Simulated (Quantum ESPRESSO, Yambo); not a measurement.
# Excitons of CaS (Oldhamite): kernels and approximations, part 2 of 5

Aim: the absorption spectrum of CaS (Oldhamite) with electron-hole interaction, and what each part of the kernel does.

Quantum ESPRESSO 7.5 and Yambo 5.3.0; PBE and many-body steps on it, plane waves. Known limits of the many-body steps: not at the basis limit; coarse k mesh; bindings not settled in the k mesh.

So far. Step 4 (Screening and self-energy, 4×4×4 mesh, 112 bands …): The gap on the mesh goes from 2.35 eV to 4.23 eV, a correction of +1.88 eV. Step 5 (Empty states on the mesh, 4×4×4 mesh, 18 bands): On this mesh the gap is 2.353 eV.

The database entry behind the starting cell differs from later determinations by our own check (0.1 to 0.3 % short, probably kX units), so it need not match the best structure at ambient conditions.

### Step 7. Excitons

Optical absorption needs the electron-hole interaction, solved here in a basis of vertical transitions on the mesh.

This step: Bethe-Salpeter equation on PBE with a scissors shift, plane waves, norm-conserving pseudopotentials.

The input, bse3.in:

```
optics
bss
bse
em1s
dipoles
rim_cut
RandQpts= 1000000
RandGvec= 1 RL
Chimod= "HARTREE"
BSKmod= "SEX"
BSEmod= "resonant"
BSSmod= "d"
BSENGexx= 20 Ry
BSENGBlk= 4 Ry
% BSEQptR
 1 | 1 |
%
% BSEBands
 6 | 12 |
%
% BEnRange
 0 | 7 | eV
%
% BDmRange
 0.1 | 0.1 | eV
%
BEnSteps= 141
% BLongDir
 1 | 0 | 0 |
%
% BndsRnXs
 2 | 18 |
%
NGsBlkXs= 4 Ry
% LongDrXs
 1 | 1 | 1 |
%
% KfnQP_E
 1.979 | 1.0 | 1.0 |
%
WRbsWF
FFTGvecs= 30 Ry
```

Started as:

```bash
> OMP_NUM_THREADS=1 mpirun -n 4 yambo -F bse3.in -J bse3 -C bse3 > bse3.log
```

What it wrote:

```text
 Yambo, version 5.3.0

 [02] CORE Variables Setup
 =========================

  [... cell, symmetries and grids as in the set-up ...]

  [02.05] Energies & Occupations
  ==============================

  [X] === General ===
  [X] Electronic Temperature                        :  0.000000  0.000000 [eV K]
  [X] Bosonic    Temperature                        :  0.000000  0.000000 [eV K]
  [X] Finite Temperature mode                       : no
  [X] El. density                                   :  0.34814E+24 [cm-3]
  [X] Fermi Level                                   :  6.089354 [eV]

  [X] === Gaps and Widths ===
  [X] Conduction Band Min                           :  2.353334 [eV]
  [X] Valence Band Max                              :  0.000000 [eV]
  [X] Filled Bands                                  :   8
  [X] Empty Bands                                   :   9  18
  [X] Direct Gap                                    :  3.162367 [eV]
  [X] Direct Gap localized at k                     :   7
  [X] Indirect Gap                                  :  2.353334 [eV]
  [X] Indirect Gap between kpts                     :   1   7
  [X] Last valence band width                       :  1.553289 [eV]
  [X] 1st conduction band width                     :  2.871779 [eV]

 [03] Transferred momenta grid and indexing
 ==========================================

 [BZ sampling] Q-grid is User defined and/or read from the database

 IBZ Q-points                                      :   8
 BZ  Q-points                                      :   64

 K/Q-points units:
 rlu = crystal or reduced units; cc = cartesian coordinates; iku = interal k-units

 Q [1]          [rlu]:  0.000000  0.000000  0.000000
 Q [2]          [rlu]: -0.43180E-17 -0.43180E-17  0.25000
 Q [3]          [rlu]:  0.86360E-17  0.86360E-17 -0.50000
 Q [4]          [rlu]: -0.84681E-17  0.25000      0.25000
 Q [5]          [rlu]:  0.13178E-16  0.25000      0.50000
 Q [6]          [rlu]:  0.86360E-17  0.25000     -0.25000
 Q [7]          [rlu]:  0.16936E-16 -0.50000     -0.50000
 Q [8]          [rlu]:  0.250000 -0.500000 -0.250000

  [03.01] X + BSE indexes
  =======================

   [03.01.01] Sigma indexes
   ========================

 [04] Coloumb potential Random Integration (RIM)
 ===============================================

  [04.01] RIM initialization
  ==========================

  * Diagonal components only detected *

  8 x (sBL volume)        :  0.099975 [a.u.]
  sBZ random points       :  1000000
  Points outside the sBZ  :   7996195
  RL volume               :  0.799802 [a.u.]
  Integrated volume       :  0.800182 [a.u.]

  [04.02] RIM integrals
  =====================

  Gamma point sphere radius             :  0.084188 [a.u.]
  Points outside the sphere             :   799659
  [Int_sBZ(q=0) 1/q^2]*(Vol_sBZ)^(-1/3) =:  7.764404
                                 should be <:  7.795600

  Summary of Coulomb integrals for non-metallic bands |Q|[au] RIM/Bare

  Q [1] 0.100000E-4 0.995998 * Q [2] 0.253206 1.064860
  Q [4] 0.292378 1.063731 * Q [6] 0.413484 1.026772
  Q [5] 0.484853 1.019350 * Q [3] 0.506413 1.017217
  Q [7] 0.584755 1.013507 * Q [8] 0.653776 1.010541

 [WARNING] [BS] User bands 6-12 break level degeneracy

 [05] External/Internal QP corrections
 =====================================

 [QP_apply] Action to be applied: USER defined scissor

  [05.01]  QP corrections report
  ==============================

  [K+QP] === General ===
  [K+QP] Electronic Temperature                     :  0.000000  0.000000 [eV K]
  [K+QP] Bosonic    Temperature                     :  0.000000  0.000000 [eV K]
  [K+QP] Finite Temperature mode                    : no
  [K+QP] El. density                                :  0.34814E+24 [cm-3]
  [K+QP] Fermi Level                                :  0.000000 [eV]

  [K+QP] === Gaps and Widths ===
  [K+QP] Conduction Band Min                        :  4.332334 [eV]
  [K+QP] Valence Band Max                           :  0.000000 [eV]
  [K+QP] Filled Bands                               :   8
  [K+QP] Empty Bands                                :   9  18
  [K+QP] Direct Gap                                 :  5.141367 [eV]
  [K+QP] Direct Gap localized at k                  :   7
  [K+QP] Indirect Gap                               :  4.332334 [eV]
  [K+QP] Indirect Gap between kpts                  :   1   7
  [K+QP] Last valence band width                    :  1.553289 [eV]
  [K+QP] 1st conduction band width                  :  2.871779 [eV]

  [coarse-grid] Minimum Bare Gap        [ev]:  2.353334
  [coarse-grid] Minimum Gap Correction  [ev]:  1.979000

  Eqp @ K [1]
   -39.2143     -20.1882     -20.1882     -20.1882     -11.3351    -0.108236E-6 -0.348046E-7   0.00000
    6.14174   6.14174   6.14174   6.16165   6.73365   6.73365  12.84870  15.02529
  Eqp @ K [2]
  -39.20928 -20.27431 -20.19495 -20.19495 -10.95224  -1.82722  -0.67043  -0.67043
    6.26791   6.95040   6.95040   8.16040   8.16040   8.26907  12.34930  13.38641
  Eqp @ K [3]
  -39.20336 -20.35717 -20.20152 -20.20151 -10.52038  -3.10116  -1.16015  -1.16015
    7.20411   8.05157   8.18264   8.18264  10.14303  10.14303  10.80720  10.80720
  Eqp @ K [4]
[...]
Eqp @ K [5]
[...]
5.79470   8.28150   8.38195   8.52785   8.76703   9.63358  10.88483  12.85546
  [... 2 further k-points ...]
  Eqp @ K [8]
  -39.20009 -20.27489 -20.27489 -20.24776 -10.59113  -1.78718  -1.78718  -1.55329
    6.80663   6.80663   7.98438   8.41348   8.78084  11.32559  12.08306  12.22759

 [06] Dipoles
 ============

  [06.01] Setup: observables and procedures
  =========================================

  [WARNING] [r,Vnl^pseudo] included in position and velocity dipoles.

  [WARNING] In case H contains other non local terms, these are neglected

 [07] Static Dielectric Matrix
 =============================

 [WR./bse3//ndb.em1s]------------------------------------------------------------
  Brillouin Zone Q/K grids (IBZ/BZ)                :    8   64    8   64
  RL vectors                                       :   893 [WF]
  Coulomb cutoff potential                         : none
  Electronic Temperature                           :  0.000000 [K]
  Bosonic    Temperature                           :  0.000000 [K]
  Static diel. fun.  energies                      : Perdew, Burke & Ernzerhof(X)+Perdew, Burke & Ernzerhof(C)
  wavefunctions                                    : Perdew, Burke & Ernzerhof(X)+Perdew, Burke & Ernzerhof(C)
  Global Gauge                                     : length
  X matrix size                                    :   59
  X band range                                     :   2  18
  X e/h energy range                               : -1.000000 -1.000000 [eV]
  X Time ordering                                  : T
  X Hxc Kernel                                     : HARTREE
  X Drude frequency                                :  0.000000  0.000000
  X poles                                          :  100.0000 [o/o]
  RL vectors in the sum                            :   893
  [r,Vnl] included                                 : yes
  Field direction                                  :  0.577350E-5  0.577350E-5  0.577350E-5
  BZ energy Double Grid                            : no
  BZ energy DbGd points                            : 0
  BZ Q point size factor                           : -1.000000
  X Optical Averaged directions                    : none

 [08] Bethe Salpeter Equation driver
 ===================================

  [08.01] Bethe Salpeter Equation @q1
  ===================================

   [08.01.01] Transition pre-analysis @q1
   ======================================

   [08.01.02] Transition Groups build-up @q1
   =========================================

   [BSK] Transition groups (total):  16
   [BSK] Size (resonant):   768
   [BSK]         (total):   768
   [BSK] N. of matrices :  1

   [08.01.03] Loading Dipoles @q1
   ==============================

   [08.01.04] Independent Particles properties @q1
   ===============================================

   ==========================================================

   [BSE] Exchange components :   531
   [BSE] Correlation components :   59  259

    [08.01.05.01] Screened interaction header I/O
    =============================================

    [08.01.05.02] Main kernel loop
    ==============================

    [08.01.05.03] Wave-Function Phases
    ==================================

    [BSE] WF phases found       :  37.68601 [o/o]

   [08.01.06] BSE solver(s) @q1
   ============================

   [08.01.07] Diago Solver @q1
   ===========================

 [11] Game Over & Game summary
```

This step gave:

| Property | Result |
| --- | --- |
| transitions in the window | 768 |
| direct gap of the transition levels | 5.141 eV |
| lowest state | 4.605 eV |
| first strong exciton (over a fiftieth of the strongest listed) | 4.622 eV |
| binding of the lowest state below the direct gap | 0.5366 eV |
| Coulomb term of one mesh cell | 0.5750 eV |

The binding is 0.93 times the screened Coulomb term of one mesh cell (0.58 eV), so it is not shown settled.

The lowest state lies at 4.605 eV, 0.537 eV under the direct gap.

Lines within 3 meV are set at the lowest of them, and the highest group, which the list may cut short, is left out. Lines of the exciton spectrum (strongest = 100):

```
position (eV)  lines merged  strength, relative
        4.605             3                 0.0
        4.622             3                 100
        5.077             3                 0.0
        5.101             3                  80
        5.130             3                 0.0
        5.146             3                 0.0
        5.610             2                 0.0
        5.627             1                 0.0
```

The ε₂ has structure finer than the step of the table below, so its rows give means over 0.25 eV, whole bins alone (the curve runs from 0 to 7 eV). Peaks (eV: height): BSE 4.600: 12.8, 5.100: 11.3, 5.650: 9.07, 6.200: 15.9; no electron-hole interaction 5.150: 6.52, 5.600: 8.63, 6.150: 6.06, 6.800: 16.1.

Field along x; broadening 0.1 eV; transition window only. Limits: finite bands, cutoff and mesh; coarse k mesh; exciton not shown settled in the k mesh. ε₂ against photon energy; means over each step:

```
photon energy (eV)     BSE  no electron-hole interaction
              0.25  0.0267                        0.0195
              0.50  0.0293                        0.0211
              0.75  0.0324                        0.0228
              1.00  0.0359                        0.0249
              1.25  0.0401                        0.0272
              1.50  0.0452                        0.0300
              1.75  0.0513                        0.0331
              2.00  0.0589                        0.0369
              2.25  0.0685                        0.0414
              2.50  0.0809                        0.0469
              2.75  0.0976                        0.0537
              3.00   0.121                        0.0622
              3.25   0.155                        0.0734
              3.50   0.209                        0.0884
              3.75   0.307                         0.110
              4.00   0.522                         0.142
              4.25    1.24                         0.197
              4.50    6.64                         0.308
              4.75    7.08                         0.638
              5.00    6.95                          2.92
              5.25    5.26                          4.00
              5.50    4.76                          4.89
              5.75    5.58                          4.50
              6.00    5.83                          3.12
              6.25    10.9                          3.92
              6.50    3.93                          2.89
              6.75    2.65                          11.6
```

The program warns that the window of bands cuts a degenerate level, which breaks the symmetry of states and spectrum.

### Step 8. Triplet (no exchange term)

bse4.in, as its differences from bse3.in of step 7:

```diff
@@ -12,3 +12,3 @@
 BSSmod= "d"
-BSENGexx= 20 Ry
+BSENGexx= 1 RL
 BSENGBlk= 4 Ry
```

Started as:

```bash
> OMP_NUM_THREADS=1 mpirun -n 4 yambo -F bse4.in -J bse4,bse3_W -C bse4 > bse4.log
```

What it wrote:

```text
 Yambo, version 5.3.0

 [02] CORE Variables Setup
 =========================

  [... cell, symmetries and grids as in the set-up ...]

  [02.05] Energies & Occupations
  ==============================

  [X] === General ===
  [X] Electronic Temperature                        :  0.000000  0.000000 [eV K]
  [X] Bosonic    Temperature                        :  0.000000  0.000000 [eV K]
  [X] Finite Temperature mode                       : no
  [X] El. density                                   :  0.34814E+24 [cm-3]
  [X] Fermi Level                                   :  6.089354 [eV]

  [X] === Gaps and Widths ===
  [X] Conduction Band Min                           :  2.353334 [eV]
  [X] Valence Band Max                              :  0.000000 [eV]
  [X] Filled Bands                                  :   8
  [X] Empty Bands                                   :   9  18
  [X] Direct Gap                                    :  3.162367 [eV]
  [X] Direct Gap localized at k                     :   7
  [X] Indirect Gap                                  :  2.353334 [eV]
  [X] Indirect Gap between kpts                     :   1   7
  [X] Last valence band width                       :  1.553289 [eV]
  [X] 1st conduction band width                     :  2.871779 [eV]

 [03] Transferred momenta grid and indexing
 ==========================================

 IBZ Q-points                                      :   8
 BZ  Q-points                                      :   64

 K/Q-points units:
 rlu = crystal or reduced units; cc = cartesian coordinates; iku = interal k-units

 Q [1]          [rlu]:  0.000000  0.000000  0.000000
 Q [2]          [rlu]: -0.43180E-17 -0.43180E-17  0.25000
 Q [3]          [rlu]:  0.86360E-17  0.86360E-17 -0.50000
[...]
[K+QP] === Gaps and Widths ===
  [K+QP] Conduction Band Min                        :  4.332334 [eV]
  [K+QP] Valence Band Max                           :  0.000000 [eV]
  [K+QP] Filled Bands                               :   8
  [K+QP] Empty Bands                                :   9  18
  [K+QP] Direct Gap                                 :  5.141367 [eV]
  [K+QP] Direct Gap localized at k                  :   7
  [K+QP] Indirect Gap                               :  4.332334 [eV]
  [K+QP] Indirect Gap between kpts                  :   1   7
  [K+QP] Last valence band width                    :  1.553289 [eV]
  [K+QP] 1st conduction band width                  :  2.871779 [eV]

  [coarse-grid] Minimum Bare Gap        [ev]:  2.353334
  [coarse-grid] Minimum Gap Correction  [ev]:  1.979000

  Eqp @ K [1]
   -39.2143     -20.1882     -20.1882     -20.1882     -11.3351    -0.108236E-6 -0.348046E-7   0.00000
    6.14174   6.14174   6.14174   6.16165   6.73365   6.73365  12.84870  15.02529
  Eqp @ K [2]
  -39.20928 -20.27431 -20.19495 -20.19495 -10.95224  -1.82722  -0.67043  -0.67043
[...]
Eqp @ K [3]
[...]
Eqp @ K [4]
[...]
Eqp @ K [5]
[...]
[... 2 further k-points ...]
  Eqp @ K [8]
  -39.20009 -20.27489 -20.27489 -20.24776 -10.59113  -1.78718  -1.78718  -1.55329
    6.80663   6.80663   7.98438   8.41348   8.78084  11.32559  12.08306  12.22759

 [06] Dipoles
 ============

  [06.01] Setup: observables and procedures
  =========================================

  [WARNING] [r,Vnl^pseudo] included in position and velocity dipoles.

  [WARNING] In case H contains other non local terms, these are neglected

 [07] Static Dielectric Matrix
 =============================

    [08.01.05.02] Main kernel loop
    ==============================

    [08.01.05.03] Wave-Function Phases
    ==================================

    [BSE] WF phases found       :  37.68601 [o/o]

   [08.01.06] BSE solver(s) @q1
   ============================

   [08.01.07] Diago Solver @q1
   ===========================

 [11] Game Over & Game summary
```

The lowest triplet lies at 4.556 eV; without spin-orbit coupling triplets are dark, so no spectrum is read.

The program warns that the window of bands cuts a degenerate level, which breaks the symmetry of states and spectrum.

### Step 9. Empty states on the mesh, 6×6×6 mesh, 18 bands

This step: Quantum ESPRESSO 7.5; DFT, PBE, plane waves, norm-conserving pseudopotentials.

The input, pw.in:

```
&control
  calculation = 'nscf'
  prefix = 'x'
  outdir = 'o'
  pseudo_dir = 'pseudo'
/
&system
  ibrav = 0
  nat = 2
  ntyp = 2
  ecutwfc = 56.0
  nbnd = 18
  force_symmorphic = .true.
/
&electrons
  conv_thr = 1e-9
  electron_maxstep = 80
  diago_full_acc = .true.
  diago_thr_init = 5e-6
/
ATOMIC_SPECIES
  Ca 40.078 Ca.upf
  S 32.06 S.upf
CELL_PARAMETERS angstrom
  -0.0000000000 2.8430000000 2.8430000000
  2.8430000000 -0.0000000000 2.8430000000
  2.8430000000 2.8430000000 -0.0000000000
ATOMIC_POSITIONS crystal
  Ca 0.0000000000 0.0000000000 0.0000000000
  S 0.5000000000 0.5000000000 0.5000000000
K_POINTS automatic
  6 6 6 0 0 0
```

Started as:

```bash
> OMP_NUM_THREADS=1 mpirun -n 4 pw.x -nk 4 -in pw.in > pw.out
```

What it wrote:

```text
[banner, memory and clock lines left out]
Program PWSCF v.7.5 starts

     Atomic positions and unit cell read from directory:
     o/x.save/

     Message from routine setup:
     using ibrav=0 with symmetry is DISCOURAGED, use correct ibrav instead

     G-vector sticks info

     bravais-lattice index     =            0
     lattice parameter (alat)  =       7.5979  a.u.
     unit-cell volume          =     310.1396 (a.u.)^3
     number of atoms/cell      =            2
     number of atomic types    =            2
     number of electrons       =        16.00
[...]
k = 0.1179 0.1179-0.1179 (  2181 PWs)   bands (ev):

   -33.1227 -14.1423 -14.1023 -14.1023  -5.0592   5.0445   5.7211   5.7211
    10.2673  10.6413  10.6413  11.4964  11.5458  11.5458  16.9605  18.4300
    18.4301  19.1043

          k = 0.2357 0.2357-0.2357 (  2181 PWs)   bands (ev):

   -33.1169 -14.2267 -14.1089 -14.1089  -4.6545   3.5943   5.1591   5.1591
    10.6312  11.5724  11.5724  12.7799  13.0616  13.0616  16.3544  16.4503
    16.4503  19.7458

          k =-0.3536-0.3536 0.3536 (  2186 PWs)   bands (ev):

     [... further k-points ...]

     highest occupied, lowest unoccupied level (ev):     6.0894    8.4427

     XML data file, pseudopotentials, collected wavefunctions
```

Wall time 2 s (4 MPI ranks); peak memory 0.05 GiB.

This step gave:

```yaml
gap: 2.353 eV
k_of_the_valence_top: 0, 0, 0
k_of_the_conduction_bottom: 0, -0.5, -0.5
least_direct_gap: 3.162 eV
k_points_computed: 16
lowest_point_of_the_top_converged_band_above_the_valence_top: 11.73 eV
```

On this mesh the gap is 2.353 eV.

### Step 10. Conversion and set-up

This step: Yambo 5.3.0; conversion and set-up on PBE, plane waves, norm-conserving pseudopotentials.

Started as:

```bash
> (cd o/x.save; p2y > p2y.log; mv SAVE ../..); yambo > setup.log
```

What it wrote:

```text
 Yambo, version 5.3.0

 [02] CORE Variables Setup
 =========================

  [02.01] Unit cells
  ==================

  Cell kind             :  FCC
  Atoms in the cell     :  Ca  S
  number of Ca atoms    :  1
  number of S  atoms    :  1

  List of atomic masses
  Mass of Ca    :  40.07800
  Mass of S     :  32.06000

  List of atomic coordinates    : [cc]
  Ca1       :  0.000000  0.000000  0.000000  order 1
  S1       :  5.372491  5.372491  5.372491  order 2

  Alat factors          :  5.372491  5.372491  5.372491 [a.u.]
  Direct lattice volume :  310.1396 [a.u.]
[...]
Q [ 1]         [rlu]:  0.000000  0.000000  0.000000
 Q [ 2]         [rlu]: -0.19371E-16 -0.54931E-17  0.16667
 Q [ 3]         [rlu]: -0.38742E-16 -0.10986E-16  0.33333
[...]
Q [ 8]         [rlu]:  0.86360E-17  0.16667     -0.33333
 Q [ 9]         [rlu]: -0.12746E-16  0.16667     -0.16667
 Q [10]         [rlu]: -0.11291E-16  0.33333      0.33333
     [... 4 further rows ...]
 Q [15]         [rlu]:  0.166667  0.333333 -0.333333
 Q [16]         [rlu]:  0.166667 -0.500000 -0.333333

  [03.01] X indexes
  =================

   [03.01.01] Sigma indexes
   ========================

 [06] Game Over & Game summary
```

[end of part 2 of 5]

[Paths, hosts, dates, memory and timing lines, banners, echoed tables and standing remarks are left out of the program output.]

[Logs are printed without paths, hosts, clocks, repeated set-up lines and the standing remarks that a program may print on its own settings, such as how far it seeks lower states.]

[Runs of the session that timed out or met a known fault of the program may be left out.]

[Hosts, paths, dates, database ids (printed as entryN), source tags and the programs' standing remarks are cut or masked in the printed files.]
